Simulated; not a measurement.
# What other settings do to the phonons of CdF2 (Fm-3m)

Wanted: the effect of changed and faulty phonon settings on CdF2 (Fm-3m).

Calculated with an electronic-structure code; DFT LDA, scalar-relativistic, plane waves, PAW.

Report form: the programs' logs are mostly left out.

### 1. Starting point

Symmetry: Fm-3m, No. 225, cubic system. The conventional cell has a = 5.297 Å, b = 5.297 Å, c = 5.297 Å, α = 90.00°, β = 90.00°, γ = 90.00°. Cd has 8 F at 2.29 Å nearest. Nearest to F lie 4 Cd at 2.29 Å. Farther neighbours and most contacts between anions are not listed.

### 2. Linear response at the zone centre

The cell comes from relaxations at this level that are not shown. The zone centre comes first: it holds the modes that light can see, as far as symmetry allows. The response to a homogeneous field gives the Born charges and the dielectric tensor, and its change with displacement the Raman tensors.

File input.yaml:

```yaml
crystal:
  lattice:
    - [0.0, 2.6487099343, 2.6487099343]
    - [2.6487099343, 0.0, 2.6487099343]
    - [2.6487099343, 2.6487099343, 0.0]
  atoms:
    - { symbol: Cd, position: [0.0, 0.0, 0.0] }
    - { symbol: F, position: [0.25, 0.25, 0.25] }
    - { symbol: F, position: [0.75, 0.75, 0.75] }
kpoints:
  mp_grid: { grid: [8, 8, 8] }
hamiltonian:
  xc: lda
scf:
  occupations: { method: fixed }
output:
  eigenvalues: true
phonons:
  method: dfpt
  dielectric: true
  rigid_motions: translations
  raman: true
```

Launch:

```
dft run input.yaml --threads 4 --pin off --max-ram 7168MiB --backend cpu --events-out ev --progress --plain --runs-dir out
```

Wall time 2.2 min (4 threads of Arm Neoverse V1, shared host); peak memory 1 GiB.

Numbers from this step:

| Property | Result |
| --- | --- |
| gap on the k-mesh | 2.992 eV |
| volume per atom | 12.39 Å³ |
| sum-rule residual before enforcement | 5.04e-5 eV/Å² |
| miss of the charge sum rule | 2.69e-5 e |
| point group | m-3m |
| highest optical mode at the zone centre (no LO-TO term) | 318.8 cm⁻¹ |
| lowest optical zone-centre mode | 236.9 cm⁻¹ |
| mean high-frequency dielectric constant | 2.934 |
| largest Born charge (third of the trace) | 2.459 e |
| mean static dielectric constant | 7.954 |
| top of the zone-centre spectrum with the field | 390.1 cm⁻¹ |

Without the LO-TO term. Patterns of degenerate modes are one choice out of their space. The modes at Γ (shares of kinetic energy by element, %):

```tsv
mode	frequency (cm⁻¹)	symmetry	Cd %	F %
1	0.0	acoustic	75	25
2	0.0	acoustic	75	25
3	0.0	acoustic	75	25
4	236.9	T1u	25	75
5	236.9	T1u	25	75
6	236.9	T1u	25	75
7	318.8	T2g	0	100
8	318.8	T2g	0	100
9	318.8	T2g	0	100
```

Displacements in mode 5 (236.9 cm⁻¹), the largest set to 1:
```
Cd1 -0.34  0.00  0.00
F2   1.00  0.00  0.00
F3   1.00  0.00  0.00
```

Displacements in mode 7 (318.8 cm⁻¹), the largest set to 1:
```
Cd1  0.00  0.00  0.00
F2   1.00  0.01 -0.03
F3  -1.00 -0.01  0.03
```

Before it was imposed, the acoustic sum rule was missed by 5.0e-5 eV/Å² and the charge sum rule by 2.7e-5 e. Small misses are needed for a sound result but don't prove that mesh and cutoff are converged. The lowest optical mode is real, 237 cm⁻¹.

### 3. Response at finite wavevector

Stability and thermal properties need the whole zone. Linear response on a 4×4×4 q mesh gives force constants as far as a supercell of that size would, and the tensors from the zone-centre run are typed in so that the long-range dipole term is interpolated apart.

input.yaml, the sections that differ from step 2:

```yaml
phonons:
  method: dfpt
  qmesh: [4, 4, 4]
  temperatures: { t_max: 1000, t_step: 50 }
  qpath:
    path:
      - [[0.0, 0.0, 0.0], [0.5, 0.0, 0.5], [0.625, 0.25, 0.625]]
      - [[0.375, 0.375, 0.75], [0.0, 0.0, 0.0], [0.5, 0.5, 0.5], [0.5, 0.25, 0.75], [0.5, 0.0, 0.5]]
    npoints: 10
  non_analytic_term:
    high_frequency_dielectric_tensor: [[2.9341, 0.0, 0.0], [0.0, 2.9341, 0.0], [0.0, 0.0, 2.9341]]
    born_effective_charges:
      - { species: Cd, tensor: [[2.4586, 0.0, 0.0], [0.0, 2.4586, 0.0], [0.0, 0.0, 2.4586]] }
      - { species: F, tensor: [[-1.2293, 0.0, 0.0], [0.0, -1.2293, 0.0], [0.0, 0.0, -1.2293]] }
      - { species: F, tensor: [[-1.2293, 0.0, 0.0], [0.0, -1.2293, 0.0], [0.0, 0.0, -1.2293]] }
    source: "zone-centre run at this cell"
# crystal, kpoints, hamiltonian, scf, output: as in step 2
```

The job ended after 2.1 min (4 threads; peak memory 1.1 GiB).

This step gave:

```
sum-rule residual before enforcement                    : 5.12e-5 eV/Å²
lowest frequency on the path                            : 0 cm⁻¹
highest frequency on the path or at a solved wavevector : 413.6 cm⁻¹
mean frequency                                          : 231.5 cm⁻¹
Debye temperature (second moment)                       : 472 K
logarithmic mean frequency                              : 204 cm⁻¹
lowest mode on the q mesh (acoustic modes at Γ apart)   : 61.42 cm⁻¹
zero-point energy per atom                              : 43.05 meV
heat capacity at 300 K                                  : 22.19 J/(mol atoms K)
vibrational entropy at 300 K                            : 26.95 J/(mol atoms K)
```

Frequencies (cm⁻¹) solved at each irreducible wavevector; negative means imaginary. Frequencies by wavevector, by row:

```tsv
q in reciprocal lattice units	star	mode 1	mode 2	mode 3	mode 4	mode 5	mode 6	mode 7	mode 8	mode 9
0 0 0	1	0	0	0	236.9	236.9	236.9	318.8	318.8	318.8
0 0 0.25	8	64	64	125	248.5	248.5	311.5	311.5	312.8	378.6
0 0 -0.5	4	88.3	88.3	186.8	266.2	266.2	298.7	298.7	307.1	361.2
0 0.25 0.25	6	61.4	61.4	149.3	204.3	204.3	246.4	345.3	345.3	400.1
0 0.25 -0.5	24	96.2	121.7	171.3	186.1	203.1	229.7	344.6	349.2	397.6
0 0.25 -0.25	12	91.1	102.7	161.2	183.1	253.8	287.4	307.7	337.5	389.4
0 -0.5 -0.5	3	110.8	110.8	117.1	156	156	199.4	365.9	365.9	413.6
0.25 -0.5 -0.25	6	114.8	137	139.2	158	158	292.2	292.2	376.7	404.2
```

Symmetry leaves 8 wavevectors to solve. The lowest mode among them, the acoustic zeros apart, lies at q = (0, 0.25, 0.25) and is real, 61.4 cm⁻¹.

### 4. Test: looser force threshold

The change under test: looser force threshold. Small displacements give small forces, which a loose threshold can swamp. Against the base run the input also has finite displacements, to which this key belongs, in place of linear response, in the unit cell, no typed dielectric and Born tensors and a cap on SCF iterations.

input.yaml, the sections that differ from step 3:

```yaml
scf:
  occupations: { method: fixed }
  max_iter: 70
phonons:
  method: fd
  supercell: [1, 1, 1]
  dr2_threshold: 0.0001
  amplitude: 0.002
# crystal, kpoints, hamiltonian, output: as in step 3
```

Wall time 2.7 s (4 threads); peak memory 0.35 GiB.

The run finished. A setting was moved off its sound value on purpose, so it serves as a test and not as the result.

The fault put into the input: a force threshold too loose for the displacement.

### 5. Test: Gaussian smearing 0.01 eV

The change under test: Gaussian smearing 0.01 eV. Smearing changes how the states near the Fermi level or the gap screen a displacement. Against the base run the input also has a 2×2×2 q mesh and no typed dielectric and Born tensors.

input.yaml, the sections that differ from step 4:

```yaml
scf:
  occupations: { method: gaussian, width: 0.01 }
phonons:
  method: dfpt
  qmesh: [2, 2, 2]
  temperatures: { t_max: 1000, t_step: 50 }
  qpath:
    path:
      - [[0.0, 0.0, 0.0], [0.5, 0.0, 0.5], [0.625, 0.25, 0.625]]
      - [[0.375, 0.375, 0.75], [0.0, 0.0, 0.0], [0.5, 0.5, 0.5], [0.5, 0.25, 0.75], [0.5, 0.0, 0.5]]
    npoints: 10
# crystal, kpoints, hamiltonian, output: as in step 4
```

Run time: 27 s. Hardware: 4 threads; peak memory 0.6 GiB.

Numbers from this step:

```
sum-rule residual before enforcement                  : 4.97e-5 eV/Å²
miss of the charge sum rule                           : 2.67e-5 e
mean frequency                                        : 231.7 cm⁻¹
logarithmic mean frequency                            : 204.6 cm⁻¹
lowest mode on the q mesh (acoustic modes at Γ apart) : 88.32 cm⁻¹
zero-point energy per atom                            : 43.09 meV
heat capacity at 300 K                                : 22.18 J/(mol atoms K)
vibrational entropy at 300 K                          : 26.87 J/(mol atoms K)
```

Frequencies (cm⁻¹) solved at each irreducible wavevector; negative means imaginary. Frequencies by wavevector, by row:

```tsv
q in reciprocal lattice units	star	mode 1	mode 2	mode 3	mode 4	mode 5	mode 6	mode 7	mode 8	mode 9
0 0 0	1	0	0	0	236.9	236.9	236.9	318.8	318.8	318.8
0 0 -0.5	4	88.3	88.3	186.8	266.2	266.2	298.7	298.7	307.1	361.2
0 -0.5 -0.5	3	110.8	110.8	117.1	156	156	199.4	365.9	365.9	413.6
```

Without the LO-TO term. Patterns of degenerate modes are one choice out of their space. Modes at Γ, with each element's share of the kinetic energy:

```tsv
mode	frequency (cm⁻¹)	symmetry	Cd %	F %
1	0.0	acoustic	75	25
2	0.0	acoustic	75	25
3	0.0	acoustic	75	25
4	236.9	T1u	25	75
5	236.9	T1u	25	75
6	236.9	T1u	25	75
7	318.8	T2g	0	100
8	318.8	T2g	0	100
9	318.8	T2g	0	100
```

With Gaussian smearing 0.01 eV the modes at Γ move by less than 0.1 cm⁻¹. The gap is many times the width, so the smearing changes the occupations by next to nothing.

### 6. Test: response accuracy high

The change under test: response accuracy high. The key sets when the response loops end. Against the base run the input also has a 2×2×2 q mesh and its own field response in place of the typed tensors.

input.yaml, as its differences from that of step 5:

```diff
@@ -14,3 +14,3 @@
 scf:
-  occupations: { method: gaussian, width: 0.01 }
+  occupations: { method: fixed }
 output:
@@ -19,2 +19,4 @@
   method: dfpt
+  dielectric: true
+  rigid_motions: translations
   qmesh: [2, 2, 2]
@@ -26 +28,2 @@
     npoints: 10
+  response_accuracy: high
```

It took 32 s on 4 threads; peak memory 0.63 GiB.

Numbers from this step:

```
sum-rule residual before enforcement : 5.19e-5 eV/Å²
miss of the charge sum rule          : 2.69e-5 e
```

Frequencies (cm⁻¹) solved at each irreducible wavevector; negative means imaginary. Frequencies by wavevector, by row:

```tsv
q in reciprocal lattice units	star	mode 1	mode 2	mode 3	mode 4	mode 5	mode 6	mode 7	mode 8	mode 9
0 0 0	1	0	0	0	236.9	236.9	236.9	318.8	318.8	318.8
0 0 -0.5	4	88.3	88.3	186.8	266.2	266.2	298.7	298.7	307.1	361.2
0 -0.5 -0.5	3	110.8	110.8	117.1	156	156	199.4	365.9	365.9	413.6
```

Without the LO-TO term. Patterns of degenerate modes are one choice out of their space. The modes at Γ (shares of kinetic energy by element, %):

```tsv
mode	frequency (cm⁻¹)	symmetry	Cd %	F %
1	0.0	acoustic	75	25
2	0.0	acoustic	75	25
3	0.0	acoustic	75	25
4	236.9	T1u	25	75
5	236.9	T1u	25	75
6	236.9	T1u	25	75
7	318.8	T2g	0	100
8	318.8	T2g	0	100
9	318.8	T2g	0	100
```

With response accuracy high the modes at Γ move by less than 0.1 cm⁻¹.

### 7. Test: cold smearing 0.2 eV

The change under test: cold smearing 0.2 eV. Smearing changes how the states near the Fermi level or the gap screen a displacement. Against the base run the input also has a 2×2×2 q mesh and no typed dielectric and Born tensors.

input.yaml, as its differences from that of step 6:

```diff
@@ -14,3 +14,3 @@
 scf:
-  occupations: { method: fixed }
+  occupations: { method: cold, width: 0.2 }
 output:
@@ -19,4 +19,2 @@
   method: dfpt
-  dielectric: true
-  rigid_motions: translations
   qmesh: [2, 2, 2]
@@ -28,2 +26 @@
     npoints: 10
-  response_accuracy: high
```

Elapsed: 27 s, on 4 threads; peak memory 0.6 GiB.

Numbers from this step:

| Property | Result |
| --- | --- |
| miss of the charge sum rule | 2.65e-5 e |

Frequencies (cm⁻¹) solved at each irreducible wavevector; negative means imaginary. Frequencies by wavevector, by row:

```tsv
q in reciprocal lattice units	star	mode 1	mode 2	mode 3	mode 4	mode 5	mode 6	mode 7	mode 8	mode 9
0 0 0	1	0	0	0	236.9	236.9	236.9	318.8	318.8	318.8
0 0 -0.5	4	88.3	88.3	186.8	266.2	266.2	298.7	298.7	307.1	361.2
0 -0.5 -0.5	3	110.8	110.8	117.1	156	156	199.4	365.9	365.9	413.6
```

Without the LO-TO term. Patterns of degenerate modes are one choice out of their space. The modes at Γ (shares of kinetic energy by element, %):

```tsv
mode	frequency (cm⁻¹)	symmetry	Cd %	F %
1	0.0	acoustic	75	25
2	0.0	acoustic	75	25
3	0.0	acoustic	75	25
4	236.9	T1u	25	75
5	236.9	T1u	25	75
6	236.9	T1u	25	75
7	318.8	T2g	0	100
8	318.8	T2g	0	100
9	318.8	T2g	0	100
```

With cold smearing 0.2 eV the modes at Γ move by less than 0.1 cm⁻¹. The gap is many times the width, so the smearing changes the occupations by next to nothing.

### 8. What came out

```
highest optical mode at the zone centre (no LO-TO term), base                      : 319 cm⁻¹
lowest optical zone-centre mode, base                                              : 237 cm⁻¹
highest optical mode at the zone centre (no LO-TO term), Gaussian smearing 0.01 eV : 319 cm⁻¹
lowest optical zone-centre mode, Gaussian smearing 0.01 eV                         : 237 cm⁻¹
highest optical mode at the zone centre (no LO-TO term), response accuracy high    : 319 cm⁻¹
lowest optical zone-centre mode, response accuracy high                            : 237 cm⁻¹
highest optical mode at the zone centre (no LO-TO term), cold smearing 0.2 eV      : 319 cm⁻¹
lowest optical zone-centre mode, cold smearing 0.2 eV                              : 237 cm⁻¹
```

**Reading.** Of the tests that ran, the largest move (1.1 cm⁻¹) comes with looser force threshold. With finite displacements and looser force threshold in place of linear response, the modes at Γ move by up to 1.1 cm⁻¹, and the result is not to be trusted. With Gaussian smearing 0.01 eV the modes at Γ move by less than 0.1 cm⁻¹. The gap is many times the width, so the smearing changes the occupations by next to nothing. With response accuracy high the modes at Γ move by less than 0.1 cm⁻¹. With cold smearing 0.2 eV the modes at Γ move by less than 0.1 cm⁻¹. The gap is many times the width, so the smearing changes the occupations by next to nothing. The program warns that the interpolation holds no quadrupole term, so branches close to Γ can be off in this crystal. These are harmonic frequencies at zero temperature: anharmonic shifts, linewidths and thermal expansion are left out.

[Logs are printed without paths, hosts, clocks, repeated set-up lines and the standing remarks that a program may print on its own settings, such as how far it seeks lower states.]

[Hosts, paths, dates, database ids (printed as entryN), source tags and the programs' standing remarks are cut or masked in the printed files.]
